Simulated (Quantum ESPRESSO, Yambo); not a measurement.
An input for Yambo 5.3.0 (Al2O3 (Corundum)):

```
HF_and_locXC
gw0
dyson
ppa
em1d
rim_cut
RandQpts= 1000000
RandGvec= 1 RL
EXXRLvcs= 72 Ry
VXCRLvcs= 288 Ry
Chimod= "HARTREE"
% BndsRnXp
 1 | 82 |
%
NGsBlkXp= 5.5 Ry
% LongDrXp
 1 | 1 | 1 |
%
% GbndRnge
 1 | 82 |
%
DysSolver= "n"
ExtendOut
PPAPntXp= 27.21138 eV
% QPkrange
 1 | 14 | 22 | 27 |
%
```

```sh
OMP_NUM_THREADS=2 mpirun -n 4 yambo -F gw2.in -J gw2,gw1_W -C gw2 > gw2.log
```

The stored states that it reads are on a 4×4×4 mesh. It takes space group R-3c (No. 167, trigonal). The conventional cell has a = 4.760 Å, b = 4.760 Å, c = 12.996 Å, α = 90.00°, β = 90.00°, γ = 120.00°. Nearest to Al lie 6 O at 1.85 to 1.97 Å. O has 4 Al at 1.85 to 1.97 Å nearest. Farther neighbours and most contacts between anions are not listed.

Estimate wall time and host memory on 4 MPI ranks of Arm Neoverse V2, shared host.

It took 2.6 min; on shared hardware allow 78 s to 5.2 min. Peak host memory was 3.4 GiB.

The screening grows as filled bands × empty bands × pairs of k points, times the square of the screening basis for the matrix.

[Paths, hosts, dates, memory and timing lines, banners, echoed tables and standing remarks are left out of the program output.]

[Logs are printed without paths, hosts, clocks, repeated set-up lines and the standing remarks that a program may print on its own settings, such as how far it seeks lower states.]

[Runs of the session that timed out or met a known fault of the program may be left out.]

[Hosts, paths, dates, database ids (printed as entryN), source tags and the programs' standing remarks are cut or masked in the printed files.]

[This study's Quantum ESPRESSO runs used version 7.5.]
